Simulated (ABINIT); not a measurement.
# MgTe (Fm-3m): a self-consistent loop beyond G0W0, cycle by cycle, part 2 of 3

Wanted: G0W0 and self-consistent gaps of MgTe (Fm-3m), with the cost of the cycles.

ABINIT 10.8.3; LDA and many-body steps on it, plane waves. Known limits of the many-body steps: not at the basis limit; no spin-orbit coupling; coarse k mesh.

So far. Step 5 (evGW0, cycle 1): Against G0W0 in ABINIT (4×4×4 mesh, 80 bands, screening to 130.6 eV, Godby-Needs plasmon pole), the gap moves by +0.181 eV. This first cycle still uses the starting levels; it takes the full correction, at all points of the mesh, and its linearised value is 1.078 eV. Step 6 (evGW0, cycle 2): Against the cycle before, the gap moves by −0.093 eV.

## Step 7: evGW0, cycle 3

Level of this step: evGW0 on LDA, plane waves, norm-conserving pseudopotentials (ABINIT).

Contents of run.abi:

```
acell 3*1.0 Angstrom
rprim 
  -0.000000000000 2.972395220000 2.972395220000
  2.972395220000 0.000000000000 2.972395220000
  2.972395220000 2.972395220000 0.000000000000
ntypat 2
znucl 12 52
natom 2
typat 1 2
xred 
  0.000000000000 0.000000000000 0.000000000000
  0.500000000000 0.500000000000 0.500000000000
pp_dirpath "pseudos"
pseudos "Mg.upf, Te.upf"
ecut 39
ngkpt 4 4 4
nshiftk 1
shiftk 0 0 0
kptopt 1
chksymbreak 0
istwfk *1
occopt 1
irdwfk 1
optdriver 4
nband 80
gwcalctyp 10
ecutsigx 39
symsigma 1
nkptgw 8
kptgw 
  0.0000000000 0.0000000000 0.0000000000
  0.2500000000 0.0000000000 0.0000000000
  0.5000000000 0.0000000000 0.0000000000
  0.2500000000 0.2500000000 0.0000000000
  0.5000000000 0.2500000000 0.0000000000
  -0.2500000000 0.2500000000 0.0000000000
  0.5000000000 0.5000000000 0.0000000000
  -0.2500000000 0.5000000000 0.2500000000
bdgw 
  15 27
  15 27
  15 27
  15 27
  15 27
  15 27
  15 27
  15 27
ecuteps 4.8
irdscr 1
ppmodel 1
irdqps 1
indata_prefix "in"
outdata_prefix "out"
tmpdata_prefix "tmp"
```

Command:

```console
> OMP_NUM_THREADS=1 mpirun -n 8 abinit run.abi > log
```

Output:

```text
.Version 10.8.3 of ABINIT. v10.8.2 released Aug 2026.

 Symmetries : space group Fm -3 m (#225); Bravais cF (face-center cubic)
[... echo of the input left out ...]
== DATASET  1 ==================================================================
-   mpi_nproc: 8, omp_nthreads: 1 (-1 if OMP is not activated)

--- !DatasetInfo
iteration_state: {dtset: 1, }
dimensions: {natom: 2, nkpt: 8, mband: 80, nsppol: 1, nspinor: 1, nspden: 1, mpw: 4156, }
cutoff_energies: {ecut:  39.0, pawecutdg:  -1.0, }
[...]
.  kptgw no:  3; Maximum DeltaE = (   0.004   0.001) for band index:  1
[...]
.  kptgw no:  7; Maximum DeltaE = (   0.015   0.004) for band index: 13
.  kptgw no:  8; Maximum DeltaE = (   0.002   0.000) for band index: 12

== END DATASET(S) ==============================================================
================================================================================

 -outvars: echo values of variables after computation  --------
           etotal      0.0000000000E+00
            nband          80
             nkpt           8
          spgroup         225
 [... the other variables as echoed above ...]

 Calculation completed.
```

Run time: 44 s. Hardware: 8 MPI ranks of Arm Neoverse V1, shared host; peak memory 2.6 GiB.

This step gave:

```
quasiparticle gap on the mesh                         : 1.176 eV
gap of the density functional on the mesh             : 0.3557 eV
k of the valence top                                  : 0, 0, 0
k of the conduction bottom                            : 0.5, 0.5, 0
least direct quasiparticle gap on the computed points : 3.191 eV
```

Against the cycle before, the gap moves by +0.010 eV.

## Step 8: Screening, 4×4×4 mesh, 80 bands, screening to 130.6 eV

This step: RPA screening on LDA, plane waves, norm-conserving pseudopotentials.

Contents of run.abi:

```
acell 3*1.0 Angstrom
rprim 
  -0.000000000000 2.972395220000 2.972395220000
  2.972395220000 0.000000000000 2.972395220000
  2.972395220000 2.972395220000 0.000000000000
ntypat 2
znucl 12 52
natom 2
typat 1 2
xred 
  0.000000000000 0.000000000000 0.000000000000
  0.500000000000 0.500000000000 0.500000000000
pp_dirpath "pseudos"
pseudos "Mg.upf, Te.upf"
ecut 39
ngkpt 4 4 4
nshiftk 1
shiftk 0 0 0
kptopt 1
chksymbreak 0
istwfk *1
occopt 1
irdwfk 1
optdriver 3
nband 80
ecuteps 4.8
inclvkb 2
awtr 1
symchi 1
gwcalctyp 10
mbpt_sciss 1.045 eV
nqptdm 1
qptdm 
  0 0 0
indata_prefix "in"
outdata_prefix "out"
tmpdata_prefix "tmp"
```

Output:

```text
.Version 10.8.3 of ABINIT. v10.8.2 released Aug 2026.

 Symmetries : space group Fm -3 m (#225); Bravais cF (face-center cubic)
[... echo of the input left out ...]
== DATASET  1 ==================================================================
-   mpi_nproc: 8, omp_nthreads: 1 (-1 if OMP is not activated)

--- !DatasetInfo
iteration_state: {dtset: 1, }
dimensions: {natom: 2, nkpt: 8, mband: 80, nsppol: 1, nspinor: 1, nspden: 1, mpw: 4156, }
cutoff_energies: {ecut:  39.0, pawecutdg:  -1.0, }
electrons: {nelect:   3.40000000E+01, charge:   0.00000000E+00, occopt:   1.00000000E+00, tsmear:   1.00000000E-02, }

 SCREENING: Calculation of the susceptibility and dielectric matrices

 Based on a program developped by R.W. Godby, V. Olevano, G. Onida, and L. Reining.
 Incorporated in ABINIT by V. Olevano, G.-M. Rignanese, and M. Torrent.
.Using double precision arithmetic ; gwpc =  8

[... cell and pseudopotentials left out ...]
--------------------------------------------------------------------------------

 ==== K-mesh for the wavefunctions ====
 Number of points in the irreducible wedge :     8
[... list of points left out ...]
 Together with 48 symmetry operations and time-reversal symmetry
 yields    64 points in the full Brillouin Zone.

 ==== Q-mesh for the screening function ====
 Number of points in the irreducible wedge :     8
[... list of points left out ...]
 Together with 48 symmetry operations and time-reversal symmetry
 yields    64 points in the full Brillouin Zone.

 setmesh: FFT mesh size selected  =    30x   30x   30
          total number of points  =        27000

 vcoul_init : cutoff-mode = AUXILIARY_FUNCTION
 q-points for optical limit:   1
     1)      0.000010    0.000020    0.000030

 Dielectric matrix will be calculated only for some
 selected q points provided by the user through the input variables
 nqptdm and qptdm

- screening: taking advantage of time-reversal symmetry
- Maximum band index for partially occupied states nbvw = 17
- Remaining bands to be divided among processors   nbcw = 63
- Number of bands treated by each node ~7

 rdqps: reading QP wavefunctions of the previous step
        looking for file in_QPS
 file not found, 1st iteration initialized with KS eigenelements

 screening : performing a first self-consistency
 update of the energies in W by a scissor operator
 applying a scissor operator of [eV] :   1.045

 Number of electrons calculated from density =   34.0000; Expected =   34.0000
 average of density, n =  0.095925
 r_s =    1.3552
 omega_plasma =   29.8760 [eV]

 calculating chi0 at frequencies [eV] :
  1    0.000000E+00    0.000000E+00
  2    0.000000E+00    2.987596E+01

--------------------------------------------------------------------------------
  q-point number  1        q = ( 0.000000, 0.000000, 0.000000) [r.l.u.]
--------------------------------------------------------------------------------
[... chi0 elements left out ...]
 For q-point:  0.000010 0.000020 0.000030
  dielectric constant =  10.7375
  dielectric constant without local fields =  12.1061

  Average fulfillment of the sum rule on Im[epsilon] for q-point    1 :     45.51  [%]
[... wings left out ...]
== END DATASET(S) ==============================================================
================================================================================

 -outvars: echo values of variables after computation  --------
           etotal      0.0000000000E+00
            nband          80
             nkpt           8
          spgroup         225
 [... the other variables as echoed above ...]

 Calculation completed.
```

Run time: 4.2 s. Hardware: 8 MPI ranks; peak memory 1.1 GiB.

Numbers from this step:

* ε∞ with local fields, on this mesh, along the program's q direction: 10.74
* the same without local fields: 12.11
* plasma frequency: 29.88 eV
* plane waves in the screening matrix: 169

This screening uses the functional's bands under a rigid shift, the mean opening of the cycle before.

## Step 9: Screening, 4×4×4 mesh, 80 bands, screening to 130.6 eV

This step: RPA screening on LDA from quasiparticle energies, plane waves, norm-conserving pseudopotentials.

Edit run.abi of step 8 so:

```diff
@@ -29,7 +29,13 @@
 symchi 1
+irdqps 1
 gwcalctyp 10
-mbpt_sciss 1.045 eV
-nqptdm 1
+nqptdm 7
 qptdm 
-  0 0 0
+  0.2500000000 0.0000000000 0.0000000000
+  0.5000000000 0.0000000000 0.0000000000
+  0.2500000000 0.2500000000 0.0000000000
+  0.5000000000 0.2500000000 0.0000000000
+  -0.2500000000 0.2500000000 0.0000000000
+  0.5000000000 0.5000000000 0.0000000000
+  -0.2500000000 0.5000000000 0.2500000000
 indata_prefix "in"
```

Contents of mrgscr.stdin:

```
2
merged
q0_SCR
out_SCR
1
```

Command:

```console
> OMP_NUM_THREADS=1 mpirun -n 8 abinit run.abi > log; mrgscr < mrgscr.stdin
```

Output:

```text
.Version 10.8.3 of ABINIT. v10.8.2 released Aug 2026.

 Symmetries : space group Fm -3 m (#225); Bravais cF (face-center cubic)
[... echo of the input left out ...]
== DATASET  1 ==================================================================
-   mpi_nproc: 8, omp_nthreads: 1 (-1 if OMP is not activated)

--- !DatasetInfo
iteration_state: {dtset: 1, }
dimensions: {natom: 2, nkpt: 8, mband: 80, nsppol: 1, nspinor: 1, nspden: 1, mpw: 4156, }
cutoff_energies: {ecut:  39.0, pawecutdg:  -1.0, }
[...]
q-point number  1        q = ( 0.250000, 0.000000, 0.000000) [r.l.u.]
--------------------------------------------------------------------------------
[... chi0 elements left out ...]
  Average fulfillment of the sum rule on Im[epsilon] for q-point    2 :     57.24  [%]

--------------------------------------------------------------------------------
  q-point number  2        q = ( 0.500000, 0.000000, 0.000000) [r.l.u.]
--------------------------------------------------------------------------------
[... chi0 elements left out ...]
  Average fulfillment of the sum rule on Im[epsilon] for q-point    3 :     51.75  [%]

 [... 5 further q-points ...]
```

Wall time 13 s (8 MPI ranks); peak memory 1.4 GiB.

Numbers from this step:

```yaml
plasma_frequency: 29.88 eV
plane_waves_in_the_screening_matrix: 169
```

This screening reads the quasiparticle levels of the cycle before.

## Step 10: evGW, cycle 1

This step: evGW on LDA, plane waves, norm-conserving pseudopotentials.

Edit run.abi of step 9 so:

```diff
@@ -23,12 +23,10 @@
 irdwfk 1
-optdriver 3
+optdriver 4
 nband 80
-ecuteps 4.8
-inclvkb 2
-awtr 1
-symchi 1
-irdqps 1
 gwcalctyp 10
-nqptdm 7
-qptdm 
+ecutsigx 39
+symsigma 1
+nkptgw 8
+kptgw 
+  0.0000000000 0.0000000000 0.0000000000
   0.2500000000 0.0000000000 0.0000000000
@@ -40,2 +38,15 @@
   -0.2500000000 0.5000000000 0.2500000000
+bdgw 
+  15 27
+  15 27
+  15 27
+  15 27
+  15 27
+  15 27
+  15 27
+  15 27
+ecuteps 4.8
+irdscr 1
+ppmodel 1
+irdqps 1
 indata_prefix "in"
```

Command:

```console
> OMP_NUM_THREADS=1 mpirun -n 8 abinit run.abi > log
```

Output:

```text
.Version 10.8.3 of ABINIT. v10.8.2 released Aug 2026.

 Symmetries : space group Fm -3 m (#225); Bravais cF (face-center cubic)
[... echo of the input left out ...]
== DATASET  1 ==================================================================
-   mpi_nproc: 8, omp_nthreads: 1 (-1 if OMP is not activated)

--- !DatasetInfo
iteration_state: {dtset: 1, }
dimensions: {natom: 2, nkpt: 8, mband: 80, nsppol: 1, nspinor: 1, nspden: 1, mpw: 4156, }
cutoff_energies: {ecut:  39.0, pawecutdg:  -1.0, }
[...]
.  kptgw no:  6; Maximum DeltaE = (   0.189   0.000) for band index: 13
.  kptgw no:  7; Maximum DeltaE = (   0.185  -0.000) for band index: 12
.  kptgw no:  8; Maximum DeltaE = (   0.187   0.002) for band index: 11

== END DATASET(S) ==============================================================
================================================================================

 -outvars: echo values of variables after computation  --------
           etotal      0.0000000000E+00
            nband          80
             nkpt           8
          spgroup         225
 [... the other variables as echoed above ...]

 Calculation completed.
```

Wall time 45 s (8 MPI ranks); peak memory 2.6 GiB.

This step gave:

- quasiparticle gap on the mesh: 1.321 eV
- gap of the density functional on the mesh: 0.3557 eV
- k of the valence top: 0, 0, 0
- k of the conduction bottom: 0.5, 0.5, 0
- least direct quasiparticle gap on the computed points: 3.357 eV

Against G0W0 in ABINIT (4×4×4 mesh, 80 bands, screening to 130.6 eV, Godby-Needs plasmon pole), the gap moves by +0.243 eV.

## Step 11: Screening, 4×4×4 mesh, 80 bands, screening to 130.6 eV

This step: RPA screening on LDA, plane waves, norm-conserving pseudopotentials.

Contents of run.abi:

```
acell 3*1.0 Angstrom
rprim 
  -0.000000000000 2.972395220000 2.972395220000
  2.972395220000 0.000000000000 2.972395220000
  2.972395220000 2.972395220000 0.000000000000
ntypat 2
znucl 12 52
natom 2
typat 1 2
xred 
  0.000000000000 0.000000000000 0.000000000000
  0.500000000000 0.500000000000 0.500000000000
pp_dirpath "pseudos"
pseudos "Mg.upf, Te.upf"
ecut 39
ngkpt 4 4 4
nshiftk 1
shiftk 0 0 0
kptopt 1
chksymbreak 0
istwfk *1
occopt 1
irdwfk 1
optdriver 3
nband 80
ecuteps 4.8
inclvkb 2
awtr 1
symchi 1
gwcalctyp 10
mbpt_sciss 1.218 eV
nqptdm 1
qptdm 
  0 0 0
indata_prefix "in"
outdata_prefix "out"
tmpdata_prefix "tmp"
```

Output:

```text
.Version 10.8.3 of ABINIT. v10.8.2 released Aug 2026.

 Symmetries : space group Fm -3 m (#225); Bravais cF (face-center cubic)
[... echo of the input left out ...]
== DATASET  1 ==================================================================
-   mpi_nproc: 8, omp_nthreads: 1 (-1 if OMP is not activated)

--- !DatasetInfo
iteration_state: {dtset: 1, }
dimensions: {natom: 2, nkpt: 8, mband: 80, nsppol: 1, nspinor: 1, nspden: 1, mpw: 4156, }
cutoff_energies: {ecut:  39.0, pawecutdg:  -1.0, }
[...]
[... chi0 elements left out ...]
 For q-point:  0.000010 0.000020 0.000030
  dielectric constant =  10.3997
  dielectric constant without local fields =  11.7002

  Average fulfillment of the sum rule on Im[epsilon] for q-point    1 :     45.71  [%]
[... wings left out ...]
== END DATASET(S) ==============================================================
================================================================================

 -outvars: echo values of variables after computation  --------
           etotal      0.0000000000E+00
            nband          80
             nkpt           8
          spgroup         225
 [... the other variables as echoed above ...]

 Calculation completed.
```

Wall time 4.2 s (8 MPI ranks); peak memory 1.1 GiB.

Numbers from this step:

```
ε∞ with local fields, on this mesh, along the program's q direction : 10.40
the same without local fields                                       : 11.70
plasma frequency                                                    : 29.88 eV
plane waves in the screening matrix                                 : 169
```

This screening uses the functional's bands under a rigid shift, the mean opening of the cycle before.

## Step 12: Screening, 4×4×4 mesh, 80 bands, screening to 130.6 eV

This step: RPA screening on LDA from quasiparticle energies, plane waves, norm-conserving pseudopotentials.

Edit run.abi of step 11 so:

```diff
@@ -29,7 +29,13 @@
 symchi 1
+irdqps 1
 gwcalctyp 10
-mbpt_sciss 1.218 eV
-nqptdm 1
+nqptdm 7
 qptdm 
-  0 0 0
+  0.2500000000 0.0000000000 0.0000000000
+  0.5000000000 0.0000000000 0.0000000000
+  0.2500000000 0.2500000000 0.0000000000
+  0.5000000000 0.2500000000 0.0000000000
+  -0.2500000000 0.2500000000 0.0000000000
+  0.5000000000 0.5000000000 0.0000000000
+  -0.2500000000 0.5000000000 0.2500000000
 indata_prefix "in"
```

mrgscr.stdin is that of step 9.

Command:

```console
> OMP_NUM_THREADS=1 mpirun -n 8 abinit run.abi > log; mrgscr < mrgscr.stdin
```

Output:

```text
.Version 10.8.3 of ABINIT. v10.8.2 released Aug 2026.

 Symmetries : space group Fm -3 m (#225); Bravais cF (face-center cubic)
[... echo of the input left out ...]
== DATASET  1 ==================================================================
-   mpi_nproc: 8, omp_nthreads: 1 (-1 if OMP is not activated)

--- !DatasetInfo
iteration_state: {dtset: 1, }
dimensions: {natom: 2, nkpt: 8, mband: 80, nsppol: 1, nspinor: 1, nspden: 1, mpw: 4156, }
cutoff_energies: {ecut:  39.0, pawecutdg:  -1.0, }
[...]
q-point number  1        q = ( 0.250000, 0.000000, 0.000000) [r.l.u.]
--------------------------------------------------------------------------------
[... chi0 elements left out ...]
  Average fulfillment of the sum rule on Im[epsilon] for q-point    2 :     57.77  [%]

--------------------------------------------------------------------------------
  q-point number  2        q = ( 0.500000, 0.000000, 0.000000) [r.l.u.]
--------------------------------------------------------------------------------
[... chi0 elements left out ...]
  Average fulfillment of the sum rule on Im[epsilon] for q-point    3 :     52.07  [%]

 [... 5 further q-points ...]
```

Wall time 13 s (8 MPI ranks); peak memory 1.4 GiB.

Numbers from this step:

* plasma frequency: 29.88 eV
* plane waves in the screening matrix: 169

This screening reads the quasiparticle levels of the cycle before.

## Step 13: evGW, cycle 2

This step: evGW on LDA, plane waves, norm-conserving pseudopotentials.

Edit run.abi of step 12 so:

```diff
@@ -23,12 +23,10 @@
 irdwfk 1
-optdriver 3
+optdriver 4
 nband 80
-ecuteps 4.8
-inclvkb 2
-awtr 1
-symchi 1
-irdqps 1
 gwcalctyp 10
-nqptdm 7
-qptdm 
+ecutsigx 39
+symsigma 1
+nkptgw 8
+kptgw 
+  0.0000000000 0.0000000000 0.0000000000
   0.2500000000 0.0000000000 0.0000000000
@@ -40,2 +38,15 @@
   -0.2500000000 0.5000000000 0.2500000000
+bdgw 
+  15 27
+  15 27
+  15 27
+  15 27
+  15 27
+  15 27
+  15 27
+  15 27
+ecuteps 4.8
+irdscr 1
+ppmodel 1
+irdqps 1
 indata_prefix "in"
```

Command:

```console
> OMP_NUM_THREADS=1 mpirun -n 8 abinit run.abi > log
```

Output:

```text
.Version 10.8.3 of ABINIT. v10.8.2 released Aug 2026.

 Symmetries : space group Fm -3 m (#225); Bravais cF (face-center cubic)
[... echo of the input left out ...]
== DATASET  1 ==================================================================
-   mpi_nproc: 8, omp_nthreads: 1 (-1 if OMP is not activated)

--- !DatasetInfo
iteration_state: {dtset: 1, }
dimensions: {natom: 2, nkpt: 8, mband: 80, nsppol: 1, nspinor: 1, nspden: 1, mpw: 4156, }
cutoff_energies: {ecut:  39.0, pawecutdg:  -1.0, }
[...]
.  kptgw no:  3; Maximum DeltaE = (   0.015   0.000) for band index:  7
[...]
.  kptgw no:  7; Maximum DeltaE = (   0.012   0.006) for band index: 13
.  kptgw no:  8; Maximum DeltaE = (   0.015   0.003) for band index:  7

== END DATASET(S) ==============================================================
================================================================================

 -outvars: echo values of variables after computation  --------
           etotal      0.0000000000E+00
            nband          80
             nkpt           8
          spgroup         225
 [... the other variables as echoed above ...]

 Calculation completed.
```

Elapsed: 45 s, on 8 MPI ranks; peak memory 2.6 GiB; 6 min of CPU time.

This step gave:

- quasiparticle gap on the mesh: 1.333 eV
- gap of the density functional on the mesh: 0.3557 eV
- k of the valence top: 0, 0, 0
- k of the conduction bottom: 0.5, 0.5, 0
- least direct quasiparticle gap on the computed points: 3.371 eV

Against the cycle before, the gap moves by +0.012 eV.

## Step 14: Screening, 4×4×4 mesh, 80 bands, screening to 130.6 eV

This step: RPA screening on LDA, plane waves, norm-conserving pseudopotentials.

Contents of run.abi:

```
acell 3*1.0 Angstrom
rprim 
  -0.000000000000 2.972395220000 2.972395220000
  2.972395220000 0.000000000000 2.972395220000
  2.972395220000 2.972395220000 0.000000000000
ntypat 2
znucl 12 52
natom 2
typat 1 2
xred 
  0.000000000000 0.000000000000 0.000000000000
  0.500000000000 0.500000000000 0.500000000000
pp_dirpath "pseudos"
pseudos "Mg.upf, Te.upf"
ecut 39
ngkpt 4 4 4
nshiftk 1
shiftk 0 0 0
kptopt 1
chksymbreak 0
istwfk *1
occopt 1
irdwfk 1
optdriver 3
nband 80
ecuteps 4.8
inclvkb 2
awtr 1
symchi 1
gwcalctyp 10
mbpt_sciss 1.234 eV
nqptdm 1
qptdm 
  0 0 0
indata_prefix "in"
outdata_prefix "out"
tmpdata_prefix "tmp"
```

Output:

```text
.Version 10.8.3 of ABINIT. v10.8.2 released Aug 2026.

 Symmetries : space group Fm -3 m (#225); Bravais cF (face-center cubic)
[... echo of the input left out ...]
== DATASET  1 ==================================================================
-   mpi_nproc: 8, omp_nthreads: 1 (-1 if OMP is not activated)

--- !DatasetInfo
iteration_state: {dtset: 1, }
dimensions: {natom: 2, nkpt: 8, mband: 80, nsppol: 1, nspinor: 1, nspden: 1, mpw: 4156, }
cutoff_energies: {ecut:  39.0, pawecutdg:  -1.0, }
[...]
[... chi0 elements left out ...]
 For q-point:  0.000010 0.000020 0.000030
  dielectric constant =  10.3697
  dielectric constant without local fields =  11.6643

  Average fulfillment of the sum rule on Im[epsilon] for q-point    1 :     45.73  [%]
[... wings left out ...]
== END DATASET(S) ==============================================================
================================================================================

 -outvars: echo values of variables after computation  --------
           etotal      0.0000000000E+00
            nband          80
             nkpt           8
          spgroup         225
 [... the other variables as echoed above ...]

 Calculation completed.
```

The job ended after 4.3 s (8 MPI ranks; peak memory 1.1 GiB; 33 s of CPU time).

This step gave:

* ε∞ with local fields, on this mesh, along the program's q direction: 10.37
* the same without local fields: 11.66
* plasma frequency: 29.88 eV
* plane waves in the screening matrix: 169

This screening uses the functional's bands under a rigid shift, the mean opening of the cycle before.

(Part 2 of 3 ends here.)

[Paths, hosts, dates, memory and timing lines, banners, echoed tables and standing remarks are left out of the program output.]

[Logs are printed without paths, hosts, clocks, repeated set-up lines and the standing remarks that a program may print on its own settings, such as how far it seeks lower states.]

[Runs of the session that timed out or met a known fault of the program may be left out.]

[Hosts, paths, dates, database ids (printed as entryN), source tags and the programs' standing remarks are cut or masked in the printed files.]

[G0W0 gaps are taken among the corrected bands and points alone; a level outside them can change the order at an edge.]

[Where the unnamed code stands beside ABINIT at settings called matched, ABINIT's density can come from a denser mesh and the files from another edition; pairs whose starting gaps differed by over 0.03 eV were left out, so agreement reads better than it is.]
